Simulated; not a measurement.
# V_O (site 1) (−1) in a 88-atom cell of Li5SbO5 (C2/m), part 2 of 2

How does the lattice of Li5SbO5 (C2/m) respond to V_O (site 1) at charge −1, and which states lie at the filling edge? The model is a cell of 88 host atoms with 1 O taken out.

Plane-wave PAW DFT, PBEsol and r2SCAN; relaxation and single points of a defect supercell at fixed charge in a uniform background.

So far: The starting structure; Relaxing the atoms, PBEsol.

## (3) Single point

Level of this step: plane-wave PAW DFT, PBEsol; single point of a charged defect supercell on the structure relaxed with PBEsol.

The relaxed structure is kept and the sampling changed to a 2×2×2 shifted mesh. This run also reports how far each state near the gap is spread, and the spin density at the nuclei.

The sampling is now a 2×2×2 shifted mesh.

Input file qm1_M1.point/input.yaml:

```yaml
crystal:
  checkpoint: "../qm1_M1.relax.run"
  host: checkpoint
total_charge: -1
basis:
  ecutwfc: 420
  xc_grid: 2
hamiltonian:
  xc: pbesol
kpoints:
  mp_grid: { grid: [2, 2, 2], shift: [0.5, 0.5, 0.5] }
magnetization:
  spin_polarized: true
  initial_magnetization: 1
  spin_locking: { lock_magnetization: hard }
scf:
  occupations: { method: fermi_dirac, width: 0.01 }
  max_iter: 100
output:
  forces: true
  eigenvalues: true
  charged_corrections:
    epsilon: [3.28, 3.42, 3.24]
    static_epsilon: [[14.06, 0.0, 0.71], [0.0, 11.71, 0.0], [0.71, 0.0, 10.3]]
    defect_position: [0.572513, 0.572513, 0.412881]
  eigenstates: { localisation: true }
  populations: true
  efg: {}
  band_densities: [{ bands: [v1, v1] }, { bands: [c1, c1] }]
  write_density: true
  write_potential: true
  volumetric_format: npy
  elf: true
checkpoint:
  read: "../qm1_M1.relax.run"
  write: "../qm1_M1.point.run"
  compress: false
  write_wavefunctions: false
  write_every: 100000
```

The run is started by

```console
> dft run input.yaml --threads 4 --pin off --max-ram 7536MiB --backend cpu --events-out ev --progress --plain --runs-dir out
```

Numbers of over 12 decimals in the logs are rounded to 6 here.

Output:

```text
[...]
crystal.checkpoint: the structure is that of <dir>, a `relax` run, at its step 10: its result, under pbesol at a charge of -1 e; 87 atoms read, 0 with a starting moment; crystal.structure_sha256 for this input is
Sb: output.efg is read without spin–orbit coupling, which moves field gradients at and beside such atoms by some per cent and up to a factor of two; PAW files take it under magnetization.noncollinear and magnetization.spin_orbit
[...]
Crystal: 87 atoms, lattice volume = 855.080 Å³
Basis set: ecut = 420 eV, 16739 PW (Γ), exchange–correlation on 144×144×160 points (8 copies of the dense FFT grid, shifted against one another)
Bands: 325, of which v1, the nominal top of the filled ones, is band 238 counted from 1 (237 counted from 0)
Symmetry: 1 space group operations
[...]
k-points: 4 of 8 (time reversal used)
[...]
Stability of the state it starts from, as read at its close in the collinear treatment: not read negative (Ritz values of 1 − χ₀K, real part plus size of imaginary part, from 1.1 to 1.4, by its mixing steps under no symmetry); [...]
Starting moments: Σ|m| = 1 μB on 87 of 87 sites; this step starts from the density that it was given
[...]
iter 1 solved again at ethr=4.97e-6 eV; its pass at ethr=3.10e-3 eV (dr2=2.36e-2 eV) is discarded
[...]
SCF iter  10: F=-81313.954132 eV  HF=-81313.954132 eV  |F-HF|=3.27e-9  |Δ(HF+E_count)|=   1.59e-8  Δρ=5.39e-7 (↑5.39e-7 ↓4.40e-7)  dr2=6.83e-9  dr2_m=1.27e-10  M=1.000 μB ∫|m|=1.078 μB  ethr=3.92e-12  ⟨swp⟩=7.8  Hψ=11996  notcnv=0
SCF 1 converged in 10 iterations: F = -81313.954132 eV  dr2 = 6.83e-9
[...]
SCF converged after 10 iterations
[...]
Magnetization: 1.0000 μB (238.0000 up, 237.0000 down)
Absolute magnetization: 1.0519 μB (∫|ρ↑−ρ↓|, with the PAW one-centre terms)
[...]
Per-site moments (μB) at R_I (Å): [(0.000865148, 0.801225), (0.000204713, 0.813980), (0.000119162, 0.827985), [... 84 left out ...]
Free energy (F): -81313.954132 eV
[...]
Internal energy: -81313.954074 eV  (E = F + TS)
E sigma→0 (E₀):  -81313.954103 eV
Entropy (-TS):   -0.000058 eV (-0.001 meV/atom)
Fermi energy:    8.514268 (↑ 8.754804, ↓ 7.198326) eV
[...]
--- Forces (eV/Å), atoms counted from 1 ---
  atom   1  Li    -0.00571575    -0.00207360     0.01394931
  atom   2  Li     0.00701365     0.00659461    -0.00060577
  [... 6 atoms left out ...]
  atom   9  O     -0.06410129     0.00570061    -0.05326594
  [... 15 atoms left out ...]
  atom  25  Li    -0.00620520    -0.02685191    -0.00507627
  [... 5 atoms left out ...]
  atom  31  O     -0.02600302     0.01457189    -0.01865349
  [... 15 atoms left out ...]
  atom  47  Li    -0.01613514     0.03146613    -0.00014190
  [... 15 atoms left out ...]
  atom  63  O      0.03950458    -0.10872475    -0.02075554
  [... 3 atoms left out ...]
  atom  67  Li    -0.00941114     0.00073142     0.03665412
  atom  68  Li     0.01169156    -0.00486267     0.02532278
  [... 6 atoms left out ...]
  atom  75  O      0.01292159     0.00112072    -0.01359312
  [... 4 atoms left out ...]
  atom  80  Li    -0.00590576     0.00134980    -0.01341744
  [... 1 atom left out ...]
  atom  82  Sb     0.06510420     0.01533195    -0.03196481
  [... 5 atoms left out ...]
  max |Σ_I F_I| component: 7.32e-6 eV/Å
--- PAW observables at the nuclei: V_zz in 10²¹ V/m², potentials from the cell's mean, atoms counted from 1 ---
  [... 16 lines on atoms farther from the defect left out ...]
  atom   9  O  V_zz =    +4.100242   η = 0.2267   by run symmetry: allowed
            electrostatic potential = -621.905797 V   contact ρ = 2143.390110 e/Å³   contact ρ_s (e/Å³): all electrons +0.035459, valence +0.040123
  [... 30 lines on atoms farther from the defect left out ...]
  atom  25  Li V_zz =    +0.166051   η = 0.5313   by run symmetry: allowed
[...]
atom  31  O  V_zz =    +7.182645   η = 0.1078   by run symmetry: allowed
[...]
atom  47  Li V_zz =    +0.148885   η = 0.9450   by run symmetry: allowed
[...]
atom  63  O  V_zz =    +9.242255   η = 0.0406   by run symmetry: allowed
[...]
atom  67  Li V_zz =    +0.391082   η = 0.8637   by run symmetry: allowed
[...]
atom  68  Li V_zz =    +0.427818   η = 0.4874   by run symmetry: allowed
[...]
atom  75  O  V_zz =    +7.276711   η = 0.2035   by run symmetry: allowed
[...]
atom  80  Li V_zz =    +0.419213   η = 0.2093   by run symmetry: allowed
[...]
atom  82  Sb V_zz =   -30.152634   η = 0.6627   by run symmetry: allowed
[...]
--- Charged-cell corrections in eV (Makov–Payne, q = -1.000 e, ε = [3.280, 3.420, 3.240] of the electrons, [[14.060, 0.000, 0.710], [0.000, 11.710, 0.000], [0.710, 0.000, 10.300]] with the ions) ---
[...]
F Makov-Payne    = n/a  (the rows are of the electrons' constant alone; dft place-levels tells what screens the charge)
[...]
--- Band table (eV; the first three rows and the last of 8) ---
[...]
[... further k-points left out ...]
--- Löwdin populations: 87 sites ---
  site symbol       q [e]    m [muB]
     0     Li      2.2654     0.0044
     1     Li      2.2533     0.0041
  [... 6 atoms left out ...]
     8      O      7.1163     0.0038
  [... 15 atoms left out ...]
    24     Li      2.2954     0.0044
  [... 5 atoms left out ...]
    30      O      7.0745     0.0231
  [... 15 atoms left out ...]
    46     Li      2.2818     0.0030
  [... 15 atoms left out ...]
    62      O      6.9789     0.0023
  [... 3 atoms left out ...]
    66     Li      2.2874     0.0089
    67     Li      2.2846     0.0083
  [... 6 atoms left out ...]
    74      O      7.0732     0.0129
  [... 4 atoms left out ...]
    79     Li      2.2854     0.0025
  [... 1 atom left out ...]
    81     Sb     13.6095     0.0100
  [... 5 atoms left out ...]
  spilling = 0.009749 (of n_electrons = 475.000000)
--- Band densities, each state counted as filled ---
  window                                       electrons  max residual (eV)  cut levels
  bands: [v1, v1]                    1.000000 + 1.000000             1.9e-4           0
  bands: [c1, c1]                    1.000000 + 1.000000             1.7e-4           0
```

The job ended after 4.1 min (4 threads of Arm Neoverse V2, shared host; peak memory 5.6 GiB; 15 min of CPU time).

In the SCF lines HF is the Harris–Foulkes energy and dr2 the Hartree energy of the density residual, in eV; the loop may stop once dr2 is under the threshold and the program's other checks hold. Hψ counts applications of the Hamiltonian.

Under PBEsol at a 2×2×2 shifted mesh the largest force component on this structure is 0.11 eV/Å, so it isn't at rest in these settings.

From eigenstates.tsv, first k-point; energies on the run's zero. The participation number counts the atoms that a state is spread over, of 87; bands count from 0.

```tsv
spin	band	energy (eV)	occupation	participation	largest share on	share
down	231	4.732	1.00	27.0	O42	0.07
down	232	4.774	1.00	36.0	O65	0.05
down	233	4.780	1.00	34.8	O22	0.05
down	234	4.825	1.00	19.0	O22	0.12
down	235	4.867	1.00	9.1	O86	0.16
down	236	6.105	1.00	8.7	Sb82	0.22
down	237	8.423	0.00	44.3	Sb50	0.06
down	238	8.685	0.00	33.9	Sb39	0.07
down	239	8.887	0.00	30.6	Sb50	0.07
down	240	9.360	0.00	24.2	Sb82	0.10
down	241	9.649	0.00	20.7	Li68	0.14
up	233	4.764	1.00	33.5	O22	0.07
up	234	4.811	1.00	18.1	O22	0.13
up	235	4.861	1.00	8.9	O86	0.16
up	236	6.090	1.00	8.7	Sb82	0.22
up	237	8.348	1.00	42.5	Sb50	0.06
up	238	8.615	1.00	34.4	Sb39	0.07
up	239	8.819	0.00	29.7	Sb6	0.07
up	240	9.327	0.00	24.7	Sb82	0.10
up	241	9.590	0.00	20.7	Li68	0.14
up	242	9.776	0.00	38.5	Li57	0.07
up	243	9.949	0.00	42.0	Li68	0.09
```

Löwdin populations of the atoms near the centre, and their excess over far atoms of the same element, which can also hold differences between inequivalent host sites (the log counts sites from 0):

```tsv
atom	distance from the centre (Å)	electrons	excess
Sb82	1.77	13.610	0.667
Li67	2.04	2.287	0.021
Li68	2.17	2.285	0.018
Li25	2.18	2.295	0.029
Li47	2.25	2.282	0.015
Li80	2.30	2.285	0.019
O63	2.72	6.979	-0.079
O9	2.84	7.116	0.058
```

The atoms' spheres hold 0.64 of the 1 μB, none over 0.03 μB.

Contact couplings A = (2/3) μ0 ge μB gN μN ρs / (2S h), for each element's most abundant magnetic isotope:

```tsv
atom	isotope	distance from the centre (Å)	contact spin density (e/Å³)	A (MHz)
Sb50	121Sb	6.83	19.4	3101.5
Sb39	121Sb	3.83	18.2	2899.8
Sb61	121Sb	3.82	17.9	2853.0
Sb28	121Sb	6.84	17.2	2741.4
Sb72	121Sb	4.55	9.70	1547.2
Sb6	121Sb	6.07	9.45	1507.2
Sb82	121Sb	1.77	1.25	199.0
Sb17	121Sb	4.48	1.03	164.2
O8	17O	6.38	0.695	-62.4
O19	17O	5.13	0.684	-61.4
```

Spin density in the bc plane at fractional x = 0.573, through the centre, with atoms of Li and O within 0.45 Å of it.

Ten even steps from '0' (0.000 e/Å³) to '9' (0.062 e/Å³), each cell a mean:
```
00100000000100001000000001211
07610000000000026200000001110
13320000000000011100000000000
00000000000000000000000000000
00000000000000000000000000000
00000000000000000000000000000
00011000000000000000000000000
00231000000000000000000000000
04820000000000000000000000000
00100000000000000000000000000
10000000000000000000000000111
10000000000000000000000001111
00100000000000000000000001211
19600000000000000000000000110
25310000000000000000000000000
00000000000000000000000000000
00000000000000000000000000000
00000000000000000000000000000
00000000000000000000000000000
01210000000000001100000000000
17920000000000024100000000000
01100000000000000000000000000
10000000000011000000000000121
10000000000100100000000001211
```
Columns run along b (10.5 Å), rows up along c (11.6 Å). Atoms in or near the plane, at fractional coordinates: Li at (0.00, 0.25), O at (0.06, 0.41), O at (0.07, 0.16), O at (0.08, 0.91), O at (0.10, 0.66), O at (0.58, 0.16), Li at (0.50, 0.74), O at (0.57, 0.92), O at (0.58, 0.67).

Valence density in the bc plane at fractional x = 0.573, through the centre, with atoms of Li and O within 0.45 Å of it. It is the smooth field of the valence electrons, not physical close to the nuclei.

Ten steps, logarithmic in the rise over the least value, from '0' (0.0 e/Å³) to '9' (5.9 e/Å³), each cell a mean:
```
56765310123577657764211234677
68996310123444589984201233444
79985211233223589863111222224
56643432333212456533421221113
22223532222112222213321110012
11223211100036522332110000022
24665310000035436765310000011
47997420001111369986310011111
58997311123222479974211222113
56653222334323456542122232234
54322342333345654321111223466
64332211123479864310001124688
56664210123578854210000134677
69985210123455542100001233444
79984211122223221000012333234
56642442222111100002333332123
33212442111000000014432221013
32222210000011112332211100256
34665310000011246764200000244
58997310000012479985200111112
68986311122113589963111232223
56653222222234566532222333334
54321332223456653212332233466
64332211123588754332211234688
```
Columns run along b (10.5 Å), rows up along c (11.6 Å). Atoms in or near the plane, at fractional coordinates: Li at (0.00, 0.25), O at (0.06, 0.41), O at (0.07, 0.16), O at (0.08, 0.91), O at (0.10, 0.66), O at (0.58, 0.16), Li at (0.50, 0.74), O at (0.57, 0.92), O at (0.58, 0.67).

ELF in the bc plane at fractional x = 0.573, through the centre, with atoms of Li and O within 0.45 Å of it. It is the smooth field of the valence electrons, not physical close to the nuclei.

Values, 13 rows by 16 columns, each cell a mean:
```
0.53 0.69 0.74 0.19 0.06 0.15 0.21 0.23 0.55 0.67 0.74 0.19 0.06 0.15 0.20 0.22
0.77 0.68 0.47 0.07 0.23 0.39 0.19 0.33 0.76 0.70 0.45 0.07 0.07 0.16 0.12 0.34
0.28 0.23 0.11 0.12 0.29 0.44 0.11 0.17 0.22 0.23 0.10 0.08 0.11 0.21 0.05 0.10
0.39 0.68 0.62 0.25 0.06 0.09 0.06 0.33 0.38 0.72 0.70 0.32 0.06 0.09 0.04 0.07
0.71 0.62 0.75 0.27 0.17 0.53 0.29 0.18 0.69 0.65 0.72 0.23 0.10 0.41 0.20 0.18
0.36 0.43 0.20 0.09 0.21 0.50 0.27 0.21 0.33 0.40 0.19 0.03 0.10 0.23 0.18 0.20
0.32 0.50 0.41 0.08 0.08 0.13 0.21 0.15 0.37 0.68 0.36 0.05 0.06 0.14 0.21 0.15
0.68 0.64 0.70 0.12 0.05 0.11 0.20 0.44 0.77 0.79 0.27 0.07 0.21 0.26 0.20 0.33
0.65 0.58 0.20 0.14 0.11 0.26 0.13 0.23 0.35 0.18 0.06 0.08 0.41 0.51 0.14 0.27
0.13 0.35 0.27 0.08 0.11 0.15 0.03 0.05 0.28 0.48 0.27 0.07 0.16 0.16 0.08 0.37
0.67 0.69 0.78 0.29 0.08 0.18 0.06 0.23 0.74 0.64 0.77 0.25 0.12 0.32 0.13 0.15
0.61 0.66 0.47 0.08 0.17 0.39 0.16 0.26 0.61 0.63 0.37 0.06 0.27 0.55 0.25 0.24
0.24 0.25 0.14 0.05 0.09 0.16 0.19 0.16 0.23 0.27 0.17 0.05 0.12 0.20 0.21 0.17
```
Columns run along b (10.5 Å), rows up along c (11.6 Å). Atoms in or near the plane, at fractional coordinates: Li at (0.00, 0.25), O at (0.06, 0.41), O at (0.07, 0.16), O at (0.08, 0.91), O at (0.10, 0.66), O at (0.58, 0.16), Li at (0.50, 0.74), O at (0.57, 0.92), O at (0.58, 0.67).

## (4) Single point, r2SCAN

r2SCAN on the same structure is run to see how far the result rests on the functional, though not on the errors that semilocal functionals share; the sampling changes too, to one point at (¼, ¼, ¼), so differences hold both changes.

The sampling is now one point at (¼, ¼, ¼).

Input file qm1_M1.r2scan/input.yaml:

```yaml
crystal:
  checkpoint: "../qm1_M1.relax.run"
  host: checkpoint
total_charge: -1
basis:
  ecutwfc: 500
  xc_grid: 2
hamiltonian:
  xc: r2scan
kpoints:
  mp_grid: { grid: [1, 1, 1], shift: [0.25, 0.25, 0.25] }
magnetization:
  spin_polarized: true
  initial_magnetization: 1
  spin_locking: { lock_magnetization: hard }
scf:
  occupations: { method: fermi_dirac, width: 0.01 }
  max_iter: 100
output:
  forces: true
  eigenvalues: true
  charged_corrections:
    epsilon: [3.28, 3.42, 3.24]
    static_epsilon: [[14.06, 0.0, 0.71], [0.0, 11.71, 0.0], [0.71, 0.0, 10.3]]
    defect_position: [0.572513, 0.572513, 0.412881]
checkpoint:
  write: "../qm1_M1.r2scan.run"
  compress: false
  write_wavefunctions: false
  write_every: 100000
```

Output:

```text
[...]
Warning: This run holds its total moment fixed (magnetization.spin_locking.lock_magnetization: hard) and mixes its density by anderson or broyden (scf.mixing.algorithm, typed or taken by auto). [...]
[...]
Crystal: 87 atoms, lattice volume = 855.080 Å³
Basis set: ecut = 500 eV, 21709 PW (Γ), exchange–correlation on 160×160×180 points (8 copies of the dense FFT grid, shifted against one another)
Bands: 325, of which v1, the nominal top of the filled ones, is band 238 counted from 1 (237 counted from 0)
Symmetry: 1 space group operations
[...]
k-points: 1
[...]
Starting moments: Σ|m| = 1 μB on 87 of 87 sites
[...]
--- Forces (eV/Å), atoms counted from 1 ---
  atom   1  Li    -0.02433530    -0.00575331    -0.01623833
  atom   2  Li    -0.00412203    -0.00190053     0.00305071
  [... 6 atoms left out ...]
  atom   9  O      0.02262888     0.00045217     0.12985120
  [... 15 atoms left out ...]
  atom  25  Li     0.01842583    -0.00605837    -0.00070238
  [... 5 atoms left out ...]
  atom  31  O      0.10622318     0.00820282     0.17634719
  [... 15 atoms left out ...]
  atom  47  Li     0.00470331     0.00256997     0.00023493
  [... 15 atoms left out ...]
  atom  63  O     -0.03395480    -0.10786867     0.09435844
  [... 3 atoms left out ...]
  atom  67  Li    -0.02396671     0.00643681    -0.03041563
  atom  68  Li    -0.01848832     0.00427113     0.01719166
  [... 6 atoms left out ...]
  atom  75  O     -0.09150601     0.00006731    -0.23623695
  [... 4 atoms left out ...]
  atom  80  Li    -0.02794376    -0.00022682     0.01630320
  [... 1 atom left out ...]
  atom  82  Sb    -0.03800222     0.01311719     0.01487848
  [... 5 atoms left out ...]
  max |Σ_I F_I| component: 6.94e-3 eV/Å
[...]
--- Band table (eV) ---
[...]
[key lines of the parts left out:]
SCF converged after 17 iterations
Magnetization: 1.0000 μB (238.0000 up, 237.0000 down)
Free energy (F): -82437.579921 eV
Fermi energy:    8.735195 (↑ 8.800314, ↓ 7.369398) eV
```

The job ended after 1.7 min (4 threads; peak memory 4 GiB).

Under r2SCAN at one point at (¼, ¼, ¼) the largest force component on this structure is 0.24 eV/Å, so it isn't at rest in these settings. Filled and empty levels lie 0.13 eV apart, against 0.08 eV under PBEsol at the same k-points.

The atoms' spheres hold 0.63 of the 1 μB, none over 0.04 μB.

From the caveats of place-levels on the PBEsol run of this state at a 2×2×2 shifted mesh, each cut to its opening words:

- charge −1 (1 μB): it parts from the run at its places by a charge that spreads by about 3.3 Å along one vector (1.3 Å or more is wide), by its potential at epsilon [3.28, 3.42, [...]
- charge −1 (1 μB): a band-filling correction moves a carrier to the host's band edge, which changes its energy by -0.605 eV
- charge −1 (1 μB): its sublattices stand up to 0.0418 Å off the host's, which by the two runs' forces adds about +0.01 eV to its energy against the host's, and moves the band [...]
- charge −1 (1 μB): its displacements don't fall off away from the defect: farther atoms stand 0.066 Å off the host's places
- charge −1 (1 μB): its moments are held at its close (magnetization.spin_locking), by a field of 0.208 eV a Bohr magneton, and its energy and levels are of the state that this [...]

## (5) Outcome

| Item | Value |
| --- | --- |
| charge | −1 |
| total moment | 1.00 μB, locked in the input |
| energy gained in the first finished relaxation of this state as set up | 2.28 eV, from the randomly displaced start |
| largest displacement from the ideal sites (PBEsol) | 0.33 Å |
| atoms nearest to the centre (PBEsol) | Sb 1.77, Li 2.04, Li 2.17, Li 2.18, Li 2.25, Li 2.30 Å |
| states at the filling edge | highest filled above lowest empty |

What this shows: At charge −1 the cell relaxes by 2.28 eV from its start (a figure that depends in part on that start) in its first finished relaxation; after the last one (PBEsol) atoms stand up to 0.33 Å from the ideal sites. place-levels (PBEsol) holds charge −1 at 1 μB, and puts (0/−1) at 3.13 eV (with band filling) above the valence top, with a gap of 3.13 eV. The energy fell by 2.278 eV from the randomly displaced start; against the sites as typed, O41 ends farthest off, by 0.33 Å, once the mean shift is taken out. Under PBEsol at a 2×2×2 shifted mesh the largest force component on this structure is 0.11 eV/Å, so it isn't at rest in these settings. Against a neutral run at the same places, place-levels reads the difference in charge as wide (3.33 Å where it is widest against the cell, wide from 1.28 Å); the carrier so read can be that of either run. Under PBEsol at a 2×2×2 shifted mesh, the highest filled level lies above the lowest empty one, over k-points or spin channels, under a smearing of 0.01 eV. Under PBEsol at a 2×2×2 shifted mesh, the place-levels run that reads this state adds a band-filling term of -0.61 eV, which it does where it finds carriers beyond a band edge of the host. Under PBEsol the spin or a carrier reads as spread out; as far as it is, those hyperfine couplings shrink as the cell grows and aren't those of a centre alone. Under r2SCAN at one point at (¼, ¼, ¼), the place-levels run that reads this state adds a band-filling term of -0.34 eV, which it does where it finds carriers beyond a band edge of the host. Keep in mind: the images are only 8.1 Å apart; PBEsol makes the gap too small and tends to spread out bound carriers; spin–orbit coupling, which can matter with heavy atoms, is left out; force components of up to 0.11 eV/Å remain in a run at the final settings.

[Logs are printed without paths, hosts, clocks, repeated set-up lines and the standing remarks that a program may print on its own settings, such as how far it seeks lower states.]

[Hosts, paths, dates, database ids (printed as entryN), source tags and the programs' standing remarks are cut or masked in the printed files.]

[A defect's name tells the site on which it was built; relaxed atoms can leave that site.]

[For some hosts the program warned that the k-mesh of the response run may be too coarse for force constants and the static dielectric constant; such warnings are not shown here.]
